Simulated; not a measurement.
## The substitutional impurity F_O in HfO2 (P2_1/c) at charge 0

How does the lattice of HfO2 (P2_1/c) respond to F_O at charge 0, and which states lie at the filling edge? The model is a cell of 96 host atoms with 1 O taken out and 1 F put in.

Program: an electronic-structure code. Level of theory: plane-wave PAW DFT, r2SCAN; relaxation and single points of a defect supercell. Results are calculated unless marked as measured.

### Step 1. Starting point

The cell holds 96 atoms: 32 Hf, 63 O and 1 F. Cell: a = 10.229 Å, b = 10.363 Å, c = 10.593 Å, α = 90.0°, β = 99.5°, γ = 90.0°. It derives from HfO2 (space group P2_1/c). Nearest the centre at fractional (0.535, 0.583, 0.422): F84 at 0.00 Å, Hf73 at 2.04 Å, Hf2 at 2.05 Å, Hf88 at 2.14 Å, O91 at 2.53 Å, O22 at 2.57 Å, O81 at 2.79 Å, O93 at 2.79 Å.

Screening for the image-charge correction: ε∞ = principal values (4.68, 5.06, 5.10), ε0 = principal values (15.30, 19.46, 21.76), computed on the host (DFPT, PBEsol, on the r2SCAN cell), and a cell off the functional's own equilibrium shifts the ionic part.

The cell's shortest repeat is 10.2 Å.

The run is spin-polarised, with the moment locked to 1 μB.

### Step 2. Relaxation, r2SCAN

Each atom starts 0.05 Å or so off its site in a random direction. Forces are taken at one point at (¼, ¼, ¼). The electron count is odd, so at least one spin is unpaired; this run locks the moment at 1 μB.

q0_M1.relax/input.yaml

```yaml
crystal:
  lattice:
    - [5.11472524, 0.0, 0.00439096]
    - [0.0, 5.18131434, 0.0]
    - [-0.8752188, 0.0, 5.22383757]
  atoms:
    - { symbol: Hf, position: [0.27617734, 0.45817284, 0.70826142] }
    - { symbol: Hf, position: [0.72382266, 0.95817284, 0.79173858] }
    - { symbol: Hf, position: [0.72382266, 0.54182716, 0.29173858] }
    - { symbol: Hf, position: [0.27617734, 0.04182716, 0.20826142] }
    - { symbol: O, position: [0.44799697, 0.74237157, 0.97842192] }
    - { symbol: O, position: [0.55200303, 0.24237157, 0.52157808] }
    - { symbol: O, position: [0.55200303, 0.25762843, 0.02157808] }
    - { symbol: O, position: [0.44799697, 0.75762843, 0.47842192] }
    - { symbol: O, position: [0.06994267, 0.33347536, 0.34426322] }
    - { symbol: O, position: [0.93005733, 0.83347536, 0.15573678] }
    - { symbol: O, position: [0.93005733, 0.66652464, 0.65573678] }
    - { symbol: O, position: [0.06994267, 0.16652464, 0.84426322] }
  supercell: [2, 2, 2]
  defects: [{ substitution: { at: 83, symbol: F } }]
basis:
  ecutwfc: 500
  xc_grid: 2
hamiltonian:
  xc: r2scan
  pseudopotentials: { kind: paw, paw: { folder: soft_1 } }
kpoints:
  mp_grid: { grid: [1, 1, 1], shift: [0.25, 0.25, 0.25] }
magnetization:
  spin_polarized: true
  initial_magnetization: 1
  spin_locking: { lock_magnetization: hard }
scf:
  occupations: { method: fixed }
  max_iter: 80
output:
  forces: true
  charged_corrections:
    epsilon: [[5.04, 0.0, 0.14], [0.0, 5.06, 0.0], [0.14, 0.0, 4.74]]
    static_epsilon: [[21.35, 0.0, 1.58], [0.0, 19.46, 0.0], [1.58, 0.0, 15.71]]
relax:
  f_tol: 0.02
  max_steps: 80
  random_displacement: { amplitude: 0.05, seed: 3101 }
checkpoint:
  write: "../q0_M1.relax.run"
  compress: false
  write_wavefunctions: true
  write_every: 100000
```

Command:

```console
$ dft run input.yaml --threads 32 --pin off --max-ram 56524MiB --backend cuda --events-out ev --progress --plain --runs-dir out --max-vram 78GiB
```

Log:

```text
Warning: This run holds its total moment fixed (magnetization.spin_locking.lock_magnetization: hard) and mixes its density by anderson or broyden (scf.mixing.algorithm, typed or taken by auto). Slabs  [...]
Engine: dft, aarch64-unknown-linux-gnu
[...]
Pseudopotential: Hf, paw, valence charge 26, recommended cutoff 500 eV (meta_gga), soft_1/Hf.paw
Pseudopotential: O, paw, valence charge 6, recommended cutoff 500 eV (meta_gga), soft_1/O.paw
Pseudopotential: F, paw, valence charge 7, recommended cutoff 500 eV (meta_gga), soft_1/F.paw
Functional definition: r2SCAN
[...]
Crystal: 96 atoms, lattice volume = 1107.655 Å³
Basis set: ecut = 500 eV, 28081 PW (Γ), exchange–correlation on 150×160×160 points (8 copies of the dense FFT grid, shifted against one another)
[...]
SCF iter   1: F=—  HF=-540325.768308 eV  |F-HF|=—  |Δ(HF+E_count)|=         —  Δρ=5.27e-2 (↑5.22e-2 ↓5.27e-2)  dr2=1.19e2  dr2_τ=1.50e0  dr2_m=1.67e-2  M=1.000 μB ∫|m|=1.028 μB  β_m=1.20  ethr=3.10e-3 [...]
[...]
spin=Collinear: Resta preconditioning applied to the charge; magnetization (m = ρ↑ − ρ↓) channel mixes plain (no charge-response kernel on spin).
SCF iter   2: F=—  HF=-540310.549982 eV  |F-HF|=—  |Δ(HF+E_count)|=    1.52e1  Δρ=3.13e-2 (↑3.13e-2 ↓3.13e-2)  dr2=4.15e1  dr2_τ=5.07e-1  dr2_m=9.35e-4  M=1.000 μB ∫|m|=1.073 μB  β_m=1.20  ethr=3.10e- [...]
[...]
SCF iter  17: F=-540305.341264 eV  HF=-540305.341263 eV  |F-HF|=9.42e-7  |Δ(HF+E_count)|=   1.50e-6  Δρ=1.08e-5 (↑1.08e-5 ↓1.01e-5)  dr2=3.39e-6  dr2_τ=6.06e-8  dr2_m=4.72e-8  M=1.000 μB ∫|m|=1.083 μB [...]
SCF 1 converged in 17 iterations: F = -540305.341264 eV  dr2 = 3.39e-6
[...]
SCF 3 converged in 9 iterations: F = -540308.238769 eV  dr2 = 5.03e-5
[...]
SCF 7 converged in 10 iterations: F = -540308.275703 eV  dr2 = 3.92e-8
[...]
SCF 9 converged in 2 iterations: F = -540308.277342 eV  dr2 = 5.12e-8
[...]
```

Run time: 22 s. Hardware: 1 × NVIDIA GB200 with 32 threads of Arm Neoverse V2, shared host; peak memory 4.2 GiB; 66 s of CPU time.

Relaxation path:

| step | energy less that of the first step (eV) | largest force component (eV/Å) |
| --- | --- | --- |
| 1 | 0.0000 | 3.0996 |
| 2 | -2.0063 | 1.0281 |
| 3 | -2.8975 | 0.2378 |
| 4 | -2.9167 | 0.2117 |
| 5 | -2.9337 | 0.0586 |
| 6 | -2.9352 | 0.0463 |
| 7 | -2.9344 | 0.0982 |
| 8 | -2.9361 | 0.0163 |

Relaxation step 7 was tried and not accepted.

The atoms that moved most (Å, from the sites as typed, ahead of the random displacement, the mean shift of all atoms taken out):

| atom | dx | dy | dz | length |
| --- | --- | --- | --- | --- |
| Hf2 | -0.128 | -0.070 | -0.015 | 0.147 |
| Hf73 | 0.080 | 0.095 | -0.048 | 0.133 |
| O91 | -0.118 | 0.010 | -0.020 | 0.120 |
| Hf88 | 0.024 | -0.048 | 0.074 | 0.092 |
| F84 | -0.046 | 0.001 | -0.047 | 0.065 |
| O53 | -0.051 | 0.032 | 0.010 | 0.061 |
| O5 | -0.057 | -0.006 | 0.008 | 0.058 |
| O35 | 0.006 | -0.037 | 0.035 | 0.051 |

The largest force component ends at 0.0163 eV/Å, within the tolerance of 0.02 eV/Å. The energy fell by 2.94 eV, counted from the randomly displaced start.

Neighbours of F84 at the end:

| atom | distance (Å) |
| --- | --- |
| Hf2 | 2.156 |
| Hf73 | 2.183 |
| Hf88 | 2.286 |
| O91 | 2.480 |
| O22 | 2.543 |
| O81 | 2.711 |
| O35 | 2.753 |
| O11 | 2.774 |
| O93 | 2.784 |

### Step 3. Single point on the relaxed structure

The relaxed structure is kept and the sampling changed to a 2×2×2 shifted mesh. This run also reports how far each state near the gap is spread, and the spin density at the nuclei.

The sampling is now a 2×2×2 shifted mesh.

q0_M1.point/input.yaml

```yaml
crystal:
  checkpoint: "../q0_M1.relax.run"
  host: checkpoint
basis:
  ecutwfc: 500
  xc_grid: 2
hamiltonian:
  xc: r2scan
  pseudopotentials: { kind: paw, paw: { folder: soft_1 } }
kpoints:
  mp_grid: { grid: [2, 2, 2], shift: [0.5, 0.5, 0.5] }
magnetization:
  spin_polarized: true
  initial_magnetization: 1
  spin_locking: { lock_magnetization: hard }
scf:
  occupations: { method: fermi_dirac, width: 0.01 }
  max_iter: 80
output:
  forces: true
  eigenvalues: true
  charged_corrections:
    epsilon: [[5.04, 0.0, 0.14], [0.0, 5.06, 0.0], [0.14, 0.0, 4.74]]
    static_epsilon: [[21.35, 0.0, 1.58], [0.0, 19.46, 0.0], [1.58, 0.0, 15.71]]
    defect_position: [0.534971, 0.583262, 0.422132]
  eigenstates: { localisation: true }
  populations: true
  efg: {}
  band_densities: [{ bands: [v1, v1] }, { bands: [c1, c1] }]
  write_density: true
  write_potential: true
  volumetric_format: npy
checkpoint:
  read: "../q0_M1.relax.run"
  write: "../q0_M1.point.run"
  compress: false
  write_wavefunctions: false
  write_every: 100000
```

Log:

```text
[...]
crystal.checkpoint: the structure is that of <dir>, a `relax` run, at its step 8: its result, under r2scan at a charge of 0 e; 96 atoms read, 0 with a starting moment; crystal.structure_sha256 for thi [...]
Hf: output.efg is read without spin–orbit coupling, which moves field gradients at and beside such atoms by some per cent and up to a factor of two; PAW files take it under magnetization.noncollinear  [...]
[...]
Crystal: 96 atoms, lattice volume = 1107.655 Å³
Basis set: ecut = 500 eV, 28081 PW (Γ), exchange–correlation on 150×160×160 points (8 copies of the dense FFT grid, shifted against one another)
Bands: 731, of which v1, the nominal top of the filled ones, is band 609 counted from 1 (608 counted from 0)
[...]
k-points: 4 of 8 (time reversal used)
[...]
SCF 1 converged in 10 iterations: F = -540308.285742 eV  dr2 = 4.51e-8
[...]
SCF converged after 10 iterations
[...]
--- Löwdin populations: 96 sites ---
[...]
spilling = 0.002683 (of n_electrons = 1217.000000)
--- Band densities, each state counted as filled ---
[...]
```

Wall time 18 s (1 × NVIDIA GB200 with 32 threads); peak memory 5.4 GiB.

Under r2SCAN at a 2×2×2 shifted mesh the largest force component on this structure is 0.07 eV/Å.

States next to the filling edge at the first k-point, on the run's own zero (eigenstates.tsv). The participation number counts the atoms that a state is spread over, of 96; bands count from 0.

| spin | band | energy (eV) | occupation | participation | largest share on | share |
| --- | --- | --- | --- | --- | --- | --- |
| down | 602 | 12.118 | 1.00 | 41.6 | O10 | 0.06 |
| down | 603 | 12.149 | 1.00 | 43.1 | O57 | 0.05 |
| down | 604 | 12.218 | 1.00 | 60.5 | O34 | 0.03 |
| down | 605 | 12.261 | 1.00 | 37.1 | O33 | 0.04 |
| down | 606 | 12.425 | 1.00 | 19.7 | O47 | 0.08 |
| down | 607 | 12.484 | 1.00 | 22.0 | O82 | 0.06 |
| down | 608 | 17.358 | 0.00 | 57.0 | Hf2 | 0.04 |
| down | 609 | 17.460 | 0.00 | 60.7 | Hf61 | 0.03 |
| down | 610 | 17.566 | 0.00 | 68.4 | Hf26 | 0.03 |
| down | 611 | 17.711 | 0.00 | 55.9 | Hf73 | 0.05 |
| down | 612 | 17.741 | 0.00 | 52.1 | Hf2 | 0.07 |
| up | 603 | 12.147 | 1.00 | 42.9 | O57 | 0.05 |
| up | 604 | 12.217 | 1.00 | 60.7 | O34 | 0.03 |
| up | 605 | 12.261 | 1.00 | 37.1 | O33 | 0.04 |
| up | 606 | 12.425 | 1.00 | 19.7 | O47 | 0.08 |
| up | 607 | 12.485 | 1.00 | 22.0 | O82 | 0.06 |
| up | 608 | 17.272 | 1.00 | 48.5 | Hf2 | 0.06 |
| up | 609 | 17.423 | 0.00 | 59.0 | Hf61 | 0.03 |
| up | 610 | 17.517 | 0.00 | 64.7 | Hf73 | 0.03 |
| up | 611 | 17.665 | 0.00 | 50.9 | Hf73 | 0.06 |
| up | 612 | 17.677 | 0.00 | 52.7 | Hf2 | 0.06 |
| up | 613 | 17.727 | 0.00 | 60.6 | Hf2 | 0.04 |

Under r2SCAN at the first k-point of a 2×2×2 shifted mesh, the highest filled state is spin up, spread over 49 of 96 atoms, and the lowest empty one, 0.09 eV above it, is spin down, spread over 57 of 96 atoms.

The atoms' spheres hold 0.37 of the 1 μB, none over 0.03 μB.

Contact couplings A = (2/3) μ0 ge μB gN μN ρs / (2S h), for each element's most abundant magnetic isotope:

| atom | isotope | distance from the centre (Å) | contact spin density (e/Å³) | A (MHz) |
| --- | --- | --- | --- | --- |
| Hf2 | 177Hf | 2.20 | -0.430 | -11.6 |
| Hf73 | 177Hf | 2.17 | -0.324 | -8.7 |
| Hf64 | 177Hf | 4.99 | 0.313 | 8.4 |
| Hf50 | 177Hf | 3.56 | -0.292 | -7.8 |
| Hf25 | 177Hf | 4.28 | -0.194 | -5.2 |
| Hf74 | 177Hf | 5.35 | -0.194 | -5.2 |
| Hf1 | 177Hf | 5.46 | -0.193 | -5.2 |
| Hf3 | 177Hf | 4.53 | 0.167 | 4.5 |
| Hf49 | 177Hf | 3.90 | -0.156 | -4.2 |
| Hf16 | 177Hf | 6.58 | 0.152 | 4.1 |

From the caveats of place-levels on the r2SCAN run of this state at a 2×2×2 shifted mesh, each cut to its opening words:

- charge 0 (1 μB): flagged: stability check not made

### Step 4. What came out

```yaml
charge: 0
total_moment: 1.00 μB, locked in the input
energy_gained_in_the_first_finished_relaxation_of_this_state_as_set_up: 2.94 eV, from the randomly displaced start
largest_displacement_from_the_ideal_sites: 0.15 Å
neighbours_of_f84: Hf 2.16, Hf 2.18, Hf 2.29, O 2.48, O 2.54, O 2.71, O 2.75 Å
move_of_f84_off_its_site: 0.07 Å
highest_filled_state_at_the_first_k_point: spin up, spread over 49 of 96 atoms
lowest_empty_state_at_the_first_k_point: 0.09 eV above it, spin down, spread over 57 of 96 atoms
```

At charge 0 the cell relaxes by 2.94 eV from its start (a figure that depends in part on that start) in its first finished relaxation; after the last one (r2SCAN) atoms stand up to 0.15 Å from the ideal sites; at the first k-point the highest filled state is spread over 49 of 96 atoms and the lowest empty one lies 0.09 eV above it. place-levels (r2SCAN) holds charge 0 at 1 μB, and puts (+1/0) at 4.61 eV and (0/−1) at 4.66 eV (with band filling) above the valence top, with a gap of 4.60 eV. The energy fell by 2.936 eV from the randomly displaced start; against the sites as typed, Hf2 ends farthest off, by 0.15 Å, once the mean shift is taken out. Under r2SCAN the spin or a carrier reads as spread out; as far as it is, those hyperfine couplings shrink as the cell grows and aren't those of a centre alone. What this leaves open: r2SCAN makes the gap too small and tends to spread out bound carriers; spin–orbit coupling, which can matter with heavy atoms, is left out.

[Logs are printed without paths, hosts, clocks, repeated set-up lines and the standing remarks that a program may print on its own settings, such as how far it seeks lower states.]

[Hosts, paths, dates, database ids (printed as entryN), source tags and the programs' standing remarks are cut or masked in the printed files.]

[A defect's name tells the site on which it was built; relaxed atoms can leave that site.]

[For some hosts the program warned that the k-mesh of the response run may be too coarse for force constants and the static dielectric constant; such warnings are not shown here.]
